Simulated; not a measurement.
# CaZnC2O6 (R-3): Zn_C, q = 0, part 2 of 2

How does the lattice of CaZnC2O6 (R-3) respond to Zn_C at charge 0, and which states lie at the filling edge? The model is a cell of 80 host atoms with 1 C taken out and 1 Zn put in.

Plane-wave PAW DFT, PBEsol; relaxation and single points of a defect supercell.

So far: The structure; Geometry, PBEsol.

**2. Geometry, PBEsol (continued)**

Level of this step: plane-wave PAW DFT, PBEsol; relaxation of all atoms of a defect supercell.

Step by step:

```
step  energy less that of the first step (eV)  largest force component (eV/Å)
   1                                   0.0000                         57.0148
   2                                 -18.9174                         18.6268
   3                                 -24.4641                          7.3494
   4                                 -25.7900                          3.1733
   5                                 -26.2480                          0.7144
   6                                 -26.3731                          0.1901
   7                                 -26.4285                          0.2865
   8                                 -26.4966                          0.4527
   9                                 -26.5312                          0.5082
  10                                 -26.5747                          0.4739
  11                                 -26.5910                          0.3315
  12                                 -26.6057                          0.0695
  13                                 -26.6077                          0.0112
```

The atoms that moved most (Å, from the sites as typed, ahead of the random displacement, the mean shift of all atoms taken out):

```
atom      dx      dy      dz  length
Zn13   0.000   0.000   0.913   0.913
 O35  -0.460  -0.080  -0.160   0.493
  O6   0.300  -0.358  -0.160   0.493
 O57   0.160   0.438  -0.160   0.493
Ca71   0.057  -0.301   0.077   0.316
Ca21   0.232   0.200   0.077   0.316
Ca41  -0.289   0.101   0.077   0.316
 O39   0.147  -0.089  -0.120   0.210
```

The largest force component ends at 0.0112 eV/Å, within the tolerance of 0.02 eV/Å. The energy fell by 26.61 eV, counted from the randomly displaced start.

Neighbours of Zn13 at the end:

```
atom  distance (Å)
  O6         1.894
 O57         1.894
 O35         1.894
 O39         2.230
 O58         2.230
 O10         2.230
 Zn2         2.937
Zn52         2.937
Zn32         2.937
```

**3. Single point on the relaxed structure**

Defect states can disperse in a cell of this size, so the energy is taken again at a 2×2×2 shifted mesh, on the relaxed structure. This run also reports how far each state near the gap is spread, and the spin density at the nuclei.

The sampling is now a 2×2×2 shifted mesh.

q0_M2.point/input.yaml reads:

```yaml
crystal:
  checkpoint: "../q0_M2.relax.run"
  host: checkpoint
basis:
  ecutwfc: 420
  xc_grid: 2
hamiltonian:
  xc: pbesol
kpoints:
  mp_grid: { grid: [2, 2, 2], shift: [0.5, 0.5, 0.5] }
magnetization:
  spin_polarized: true
  initial_magnetization: 2
  spin_locking: { lock_magnetization: hard }
scf:
  occupations: { method: fermi_dirac, width: 0.01 }
  max_iter: 80
output:
  forces: true
  eigenvalues: true
  charged_corrections:
    epsilon: [3.38, 3.38, 2.61]
    static_epsilon: [10.54, 10.54, 8.61]
    defect_position: [0.378862, 0.378862, 0.878862]
  eigenstates: { localisation: true }
  populations: true
  efg: {}
  band_densities: [{ bands: [v1, v1] }, { bands: [c1, c1] }]
  write_density: true
  write_potential: true
  volumetric_format: npy
checkpoint:
  read: "../q0_M2.relax.run"
  write: "../q0_M2.point.run"
  compress: false
  write_wavefunctions: false
  write_every: 100000
```

Command:

```sh
dft run input.yaml --threads 4 --pin off --max-ram 7536MiB --backend cpu --events-out ev --progress --plain --runs-dir out
```

Numbers of over 12 decimals in the logs are rounded to 6 here.

What it wrote:

```text
[...]
crystal.checkpoint: the structure is that of <dir>, a `relax` run, at its step 13: its result, under pbesol at a charge of 0 e; 80 atoms read, 0 with a starting moment; crystal.structure_sha256 for this input is
[...]
Crystal: 80 atoms, lattice volume = 851.613 Å³
Basis set: ecut = 420 eV, 16631 PW (Γ), exchange–correlation on 162×162×162 points (8 copies of the dense FFT grid, shifted against one another)
Bands: 349, of which v1, the nominal top of the filled ones, is band 268 counted from 1 (267 counted from 0)
Symmetry: 1 space group operations
[...]
k-points: 4 of 8 (time reversal used)
[...]
Stability of the state it starts from, as read at its close in the collinear treatment: not read negative (Ritz values of 1 − χ₀K, real part plus size of imaginary part, from 1.1 to 1.1, by its mixing steps under no symmetry); [...]
Starting moments: Σ|m| = 2 μB on 80 of 80 sites; this step starts from the density that it was given
[...]
iter 1 solved again at ethr=1.83e-6 eV; its pass at ethr=3.10e-3 eV (dr2=9.82e-3 eV) is discarded
[...]
SCF iter   9: F=-74524.251073 eV  HF=-74524.251073 eV  |F-HF|=1.57e-8  |Δ(HF+E_count)|=   3.37e-8  Δρ=1.33e-6 (↑8.06e-7 ↓1.33e-6)  dr2=2.79e-8  dr2_m=1.94e-9  M=2.000 μB ∫|m|=2.175 μB  ethr=1.87e-11  ⟨swp⟩=14.6  Hψ=20983  notcnv=0
SCF 1 converged in 9 iterations: F = -74524.251073 eV  dr2 = 2.79e-8
[...]
SCF converged after 9 iterations
[...]
Magnetization: 2.0000 μB (269.0000 up, 267.0000 down)
Absolute magnetization: 2.1883 μB (∫|ρ↑−ρ↓|, with the PAW one-centre terms)
[...]
Per-site moments (μB) at R_I (Å): [(0.000101647, 0.963279), (0.033701, 0.806289), (-7.554618573251645e-7, 0.530467), [... 77 left out ...]
Free energy (F): -74524.251073 eV
[...]
Internal energy: -74524.251073 eV  (E = F + TS)
E sigma→0 (E₀):  -74524.251073 eV
Fermi energy:    6.133749 (↑ 7.805091, ↓ 6.132657) eV
[...]
--- Forces (eV/Å), atoms counted from 1 ---
  atom   1  Ca     0.00131530    -0.01696340    -0.00441153
  atom   2  Zn    -0.02852396     0.05118186    -0.00046583
  [... 3 atoms left out ...]
  atom   6  O      0.01732126    -0.04737508    -0.02471249
  [... 3 atoms left out ...]
  atom  10  O      0.01198476    -0.01285936     0.03026122
  [... 2 atoms left out ...]
  atom  13  Zn     0.00020592     0.00079126     0.00361488
  [... 7 atoms left out ...]
  atom  21  Ca     0.02200555     0.00541626     0.01568815
  [... 13 atoms left out ...]
  atom  35  O     -0.04861093     0.00709158    -0.02450905
  [... 3 atoms left out ...]
  atom  39  O     -0.01763647    -0.00490120     0.03044873
  [... 1 atom left out ...]
  atom  41  Ca    -0.01616605     0.01792675     0.01598377
  [... 15 atoms left out ...]
  atom  57  O      0.03241312     0.03799768    -0.02475556
  atom  58  O      0.00307929     0.01897063     0.03053465
  [... 12 atoms left out ...]
  atom  71  Ca    -0.00642332    -0.02046796     0.01430738
  [... 9 atoms left out ...]
  max |Σ_I F_I| component: 9.23e-5 eV/Å
--- PAW observables at the nuclei: V_zz in 10²¹ V/m², potentials from the cell's mean, atoms counted from 1 ---
  [... 10 lines on atoms farther from the defect left out ...]
  atom   6  O  V_zz =   +12.731460   η = 0.3709   by run symmetry: allowed
            electrostatic potential = -621.718571 V   contact ρ = 2145.570720 e/Å³   contact ρ_s (e/Å³): all electrons +0.171140, valence +0.933708
  [... 6 lines on atoms farther from the defect left out ...]
  atom  10  O  V_zz =   +11.348714   η = 0.6195   by run symmetry: allowed
[...]
atom  13  Zn V_zz =    +1.571721   η = 0.0030   by run symmetry: allowed
[...]
atom  21  Ca V_zz =    -1.270144   η = 0.8920   by run symmetry: allowed
[...]
atom  35  O  V_zz =   +12.735087   η = 0.3707   by run symmetry: allowed
[...]
atom  39  O  V_zz =   +11.349030   η = 0.6188   by run symmetry: allowed
[...]
atom  41  Ca V_zz =    -1.270002   η = 0.8876   by run symmetry: allowed
[...]
atom  57  O  V_zz =   +12.732421   η = 0.3703   by run symmetry: allowed
[...]
atom  58  O  V_zz =   +11.348446   η = 0.6185   by run symmetry: allowed
[...]
atom  71  Ca V_zz =    -1.268604   η = 0.8921   by run symmetry: allowed
[...]
--- Band table (eV; the first three rows and the last of 8) ---
[...]
[... further k-points left out ...]
--- Löwdin populations: 80 sites ---
  site symbol       q [e]    m [muB]
     0     Ca      8.2968    -0.0000
     1     Zn     10.4928     0.0239
  [... 3 atoms left out ...]
     5      O      7.0159     0.4987
  [... 3 atoms left out ...]
     9      O      6.6661     0.0151
  [... 2 atoms left out ...]
    12     Zn     10.4381     0.1071
  [... 7 atoms left out ...]
    20     Ca      8.3025    -0.0021
  [... 13 atoms left out ...]
    34      O      7.0159     0.4988
  [... 3 atoms left out ...]
    38      O      6.6661     0.0151
  [... 1 atom left out ...]
    40     Ca      8.3025    -0.0021
  [... 15 atoms left out ...]
    56      O      7.0158     0.4988
    57      O      6.6661     0.0151
  [... 12 atoms left out ...]
    70     Ca      8.3025    -0.0021
  [... 9 atoms left out ...]
  spilling = 0.010439 (of n_electrons = 536.000000)
--- Band densities, each state counted as filled ---
  window                                       electrons  max residual (eV)  cut levels
  bands: [v1, v1]                    1.000000 + 1.000000             1.5e-4           1
  bands: [c1, c1]                    1.000000 + 1.000000             1.5e-4           1
```

It took 1.8 min on 4 threads of INTEL XEON PLATINUM 8581C at 2.30GHz (Emerald Rapids), shared host; peak memory 5.9 GiB.

Reading the cycles: dr2 is the Hartree energy of the density residual (eV), the measure of convergence; HF is the Harris–Foulkes estimate of the energy, which meets the free energy F at convergence.

Under PBEsol at a 2×2×2 shifted mesh the largest force component on this structure is 0.07 eV/Å.

States next to the filling edge at the first k-point, on the run's own zero (eigenstates.tsv). The participation number counts the atoms that a state is spread over, of 80; bands count from 0.

```
spin  band  energy (eV)  occupation  participation  largest share on  share
down   261        5.520        1.00           25.7               O56   0.08
down   262        5.521        1.00           24.4                O6   0.08
down   263        5.658        1.00           26.8               O19   0.06
down   264        5.664        1.00           27.9               O18   0.06
down   265        5.696        1.00            8.8               O35   0.19
down   266        5.869        1.00           10.6               O30   0.17
down   267        6.419        0.00            5.2               O35   0.33
down   268        6.419        0.00            5.2               O57   0.37
down   269        9.776        0.00           39.6              Zn62   0.07
down   270       10.047        0.00           46.8              Zn22   0.04
down   271       10.549        0.00           48.4               C74   0.04
  up   263        5.476        1.00           20.2                O9   0.10
  up   264        5.617        1.00           37.6               O20   0.05
  up   265        5.623        1.00           35.7                O6   0.05
  up   266        5.683        1.00           42.5               O57   0.05
  up   267        5.688        1.00           41.2                O6   0.05
  up   268        5.855        1.00            9.0               O30   0.18
  up   269        9.755        0.00           37.6              Zn62   0.08
  up   270       10.039        0.00           44.6              Zn22   0.05
  up   271       10.546        0.00           48.3               C74   0.04
  up   272       10.650        0.00            9.9               C14   0.27
  up   273       10.706        0.00           20.7               C74   0.13
```

Under PBEsol at the first k-point of a 2×2×2 shifted mesh, the highest filled state is spin down, spread over 11 of 80 atoms, and the lowest empty one, 0.55 eV above it, is spin down, spread over 5 of 80 atoms.

Valence electrons by atom (Löwdin), nearest atoms first, with the excess over far atoms of the same element, which can also hold differences between inequivalent host sites (the log counts sites from 0):

```
atom  distance from the centre (Å)  electrons  excess
Zn13                          0.91     10.438  -0.067
 O35                          1.56      7.016   0.367
  O6                          1.56      7.016   0.367
 O57                          1.56      7.016   0.367
Ca21                          2.83      8.302   0.005
Ca71                          2.83      8.302   0.005
Ca41                          2.84      8.302   0.005
 O39                          2.89      6.666   0.018
```

The largest moments in the atoms' spheres: O57 0.41, O35 0.41, O6 0.41, Zn13 0.15, O36 0.04, O7 0.04 μB.

Contact couplings A = (2/3) μ0 ge μB gN μN ρs / (2S h), for each element's most abundant magnetic isotope:

```
atom  isotope  distance from the centre (Å)  contact spin density (e/Å³)  A (MHz)
Zn13     67Zn                          0.91                        -2.26    -46.9
 O57      17O                          1.56                        0.171     -7.7
  O6      17O                          1.56                        0.171     -7.7
 O35      17O                          1.56                        0.171     -7.7
 Zn2     67Zn                          3.14                       -0.308     -6.4
Zn32     67Zn                          3.14                       -0.308     -6.4
Zn52     67Zn                          3.14                       -0.308     -6.4
 O36      17O                          4.22                        0.134     -6.0
  O7      17O                          4.22                        0.134     -6.0
 O55      17O                          4.22                        0.134     -6.0
```

Spin density in the ac plane at fractional y = 0.379, through the centre, with atoms of C and Zn and O within 0.45 Å of it.

Values in e/Å³, 13 rows by 16 columns, each cell a mean:
```
0.00 0.00 0.00 0.01 0.06 0.01 0.13 0.03 0.00 0.00 0.00 0.00 0.00 0.00 0.00 0.00
0.00 0.00 0.00 0.00 0.00 0.00 0.05 0.07 0.00 0.00 0.00 0.00 0.00 0.00 0.00 0.00
0.00 0.00 0.00 0.00 0.00 0.00 0.00 0.00 0.00 0.00 0.00 0.00 0.00 0.00 0.00 0.00
0.00 0.00 0.00 0.00 0.00 0.00 0.00 0.00 0.00 0.00 0.00 0.00 0.00 0.00 0.00 0.00
0.00 0.00 0.00 0.00 0.00 0.00 0.00 0.00 0.00 0.00 0.00 0.00 0.00 0.00 0.00 0.00
0.00 0.00 0.00 0.00 0.00 0.00 0.00 0.00 0.00 0.00 0.00 0.01 0.00 0.00 0.00 0.00
0.00 0.00 0.00 0.00 0.00 0.00 0.00 0.00 0.00 0.00 0.00 0.00 0.02 0.00 0.00 0.00
0.00 0.00 0.00 0.00 0.00 0.00 0.00 0.00 0.00 0.00 0.00 0.00 0.00 0.00 0.00 0.00
0.00 0.00 0.00 0.00 0.00 0.00 0.00 0.00 0.00 0.00 0.00 0.00 0.00 0.00 0.00 0.00
0.00 0.00 0.00 0.00 0.00 0.00 0.00 0.00 0.00 0.00 0.00 0.00 0.00 0.00 0.00 0.00
0.00 0.00 0.00 0.00 0.00 0.00 0.00 0.00 0.00 0.00 0.00 0.00 0.00 0.00 0.00 0.00
0.00 0.00 0.02 0.01 0.00 0.00 0.00 0.00 0.00 0.00 0.00 0.00 0.00 0.00 0.00 0.00
0.00 0.00 0.00 0.05 0.06 0.00 0.00 0.00 0.00 0.00 0.00 0.00 0.00 0.00 0.00 0.00
```
Columns run along a (12.0 Å), rows up along c (12.0 Å). Atoms in or near the plane, at fractional coordinates: C at (0.37, 0.38), Zn at (0.41, 0.91), O at (0.25, 0.51), C at (0.89, 0.37), O at (0.75, 0.03), C at (0.88, 0.88), O at (0.76, 0.50).

Valence density in the ac plane at fractional y = 0.379, through the centre, with atoms of C and Zn and O within 0.45 Å of it. It is the smooth field of the valence electrons, not physical close to the nuclei.

Values in units of 1e0 e/Å³, 13 rows by 16 columns, each cell a mean:
```
0.1 0.2 0.2 0.3 0.5 1.0 7.4 1.8 0.1 0.1 0.1 0.5 2.3 1.5 0.3 0.0
0.1 0.1 0.1 0.0 0.1 0.2 3.6 4.5 0.3 0.2 0.1 0.0 0.2 1.1 1.3 0.3
0.1 0.2 0.5 0.3 0.0 0.0 0.1 0.4 0.3 0.2 0.4 0.2 0.0 0.1 0.6 0.5
0.1 0.1 0.3 0.5 0.1 0.0 0.0 0.1 0.2 0.2 0.2 0.3 0.1 0.0 0.1 0.1
0.1 0.1 0.2 0.2 0.1 0.1 0.1 0.3 0.3 0.1 0.1 0.2 0.1 0.1 0.1 0.1
0.2 0.1 0.6 2.3 0.7 0.1 0.1 0.3 0.8 0.4 0.4 2.0 1.0 0.1 0.1 0.2
0.1 0.1 0.2 3.0 4.0 0.7 0.1 0.1 0.1 0.2 0.2 2.1 4.9 1.1 0.1 0.1
0.1 0.1 0.1 0.1 1.0 1.7 0.8 0.1 0.0 0.1 0.1 0.1 0.9 1.8 0.8 0.1
0.1 0.2 0.6 0.2 0.1 0.5 1.2 0.7 0.1 0.1 0.3 0.1 0.1 0.4 1.3 0.8
0.2 0.1 0.5 0.7 0.1 0.0 0.2 0.3 0.2 0.1 0.3 0.4 0.1 0.0 0.2 0.4
0.1 0.1 0.1 0.2 0.1 0.1 0.0 0.1 0.1 0.1 0.1 0.3 0.2 0.1 0.1 0.1
0.2 0.1 0.3 0.4 0.1 0.1 0.2 0.2 0.2 0.1 0.4 0.9 0.2 0.1 0.2 0.2
0.3 0.5 0.4 1.4 0.9 0.4 0.3 0.3 0.2 0.2 0.4 3.8 3.1 0.3 0.1 0.2
```
Columns run along a (12.0 Å), rows up along c (12.0 Å). Atoms in or near the plane, at fractional coordinates: C at (0.37, 0.38), Zn at (0.41, 0.91), O at (0.25, 0.51), C at (0.89, 0.37), O at (0.75, 0.03), C at (0.88, 0.88), O at (0.76, 0.50).

Electrostatic potential energy in the ac plane at fractional y = 0.379, through the centre, with atoms of C and Zn and O within 0.45 Å of it. With pseudopotentials it is smooth inside the atoms' cores, unlike the true potential.

Values in eV, 13 rows by 16 columns, each cell a mean:
```
 10   4   3   8   7  -9 -29 -10   8   7   7   5 -17 -16   3  11
 11  10   9  10  11   8 -14 -26  -1   9  10  10   7 -22 -31   3
 10  10   7  10  12  12  10   4   5   9   8  11  11   8  -6   0
 10  10   7   7  11  11  10   9  10  10   8   7  10  11  10   9
  7  10   9   7   9  11   8   1   2   9  10   7   8  10   9   7
  3   5   5 -13   4  11  10   4  -9  -1   7 -11   0  10  10   7
  8   5   7 -16 -29   3  10  11   6   2   7  -9 -33  -2  10  11
 11  10   9  10  -2 -28 -14   9  11  10  10  10   0 -25 -15   8
 10  10   7  10  10  -4 -28  -4  10  10   9  11  11  -2 -30 -10
  9  10   6   6  11  11   7   6  10   9   6   7  11  11   7   4
 10  11   9   8  10  11  10   8   9  10   7   3   8  11  11  10
  4   7  10   8   9  10   9   6   3   6   7   1   8  11  11   8
  3  -3   5  -5   1   1   3   8   4   2   5 -25 -19   9  11  10
```
Columns run along a (12.0 Å; values clipped at the 3rd and 97th percentile), rows up along c (12.0 Å). Atoms in or near the plane, at fractional coordinates: C at (0.37, 0.38), Zn at (0.41, 0.91), O at (0.25, 0.51), C at (0.89, 0.37), O at (0.75, 0.03), C at (0.88, 0.88), O at (0.76, 0.50).

From the caveats of place-levels on the PBEsol run of this state at a 2×2×2 shifted mesh, each cut to its opening words:

- charge 0 (2 μB): its displacements don't fall off away from the defect: farther atoms stand 0.083 Å off the host's places

**4. Outcome**

```
charge                                                                 : 0
total moment                                                           : 2.00 μB, locked in the input
energy gained in the first finished relaxation of this state as set up : 26.61 eV, from the randomly displaced start
largest displacement from the ideal sites                              : 0.91 Å
neighbours of Zn13                                                     : O 1.89, O 1.89, O 1.89, O 2.23, O 2.23, O 2.23 Å
move of Zn13 off its site                                              : 0.91 Å
highest filled state at the first k-point                              : spin down, spread over 11 of 80 atoms
lowest empty state at the first k-point                                : 0.55 eV above it, spin down, spread over 5 of 80 atoms
largest moment in an atom's sphere                                     : 0.41 μB on O57; 2 others come within a tenth of that
largest contact hyperfine coupling                                     : -47 MHz (67Zn, Zn13)
```

At charge 0 the cell relaxes by 26.61 eV from its start (a figure that depends in part on that start) in its first finished relaxation; after the last one (PBEsol) atoms stand up to 0.91 Å from the ideal sites; at the first k-point the highest filled state is spread over 11 of 80 atoms and the lowest empty one lies 0.55 eV above it. place-levels (PBEsol) holds charge 0 at 2 μB (lowest) and 0 μB (0.36 eV over the lowest), and puts (0/−1) at 1.03 eV above the valence top, with a gap of 4.05 eV. The energy fell by 26.608 eV from the randomly displaced start; against the sites as typed, Zn13 ends farthest off, by 0.91 Å, once the mean shift is taken out. Zn13 ends 0.91 Å from where it was put, so the defect's name tells the start alone. Limits: PBEsol makes the gap too small and tends to spread out bound carriers.

[Logs are printed without paths, hosts, clocks, repeated set-up lines and the standing remarks that a program may print on its own settings, such as how far it seeks lower states.]

[Hosts, paths, dates, database ids (printed as entryN), source tags and the programs' standing remarks are cut or masked in the printed files.]

[A defect's name tells the site on which it was built; relaxed atoms can leave that site.]

[For some hosts the program warned that the k-mesh of the response run may be too coarse for force constants and the static dielectric constant; such warnings are not shown here.]
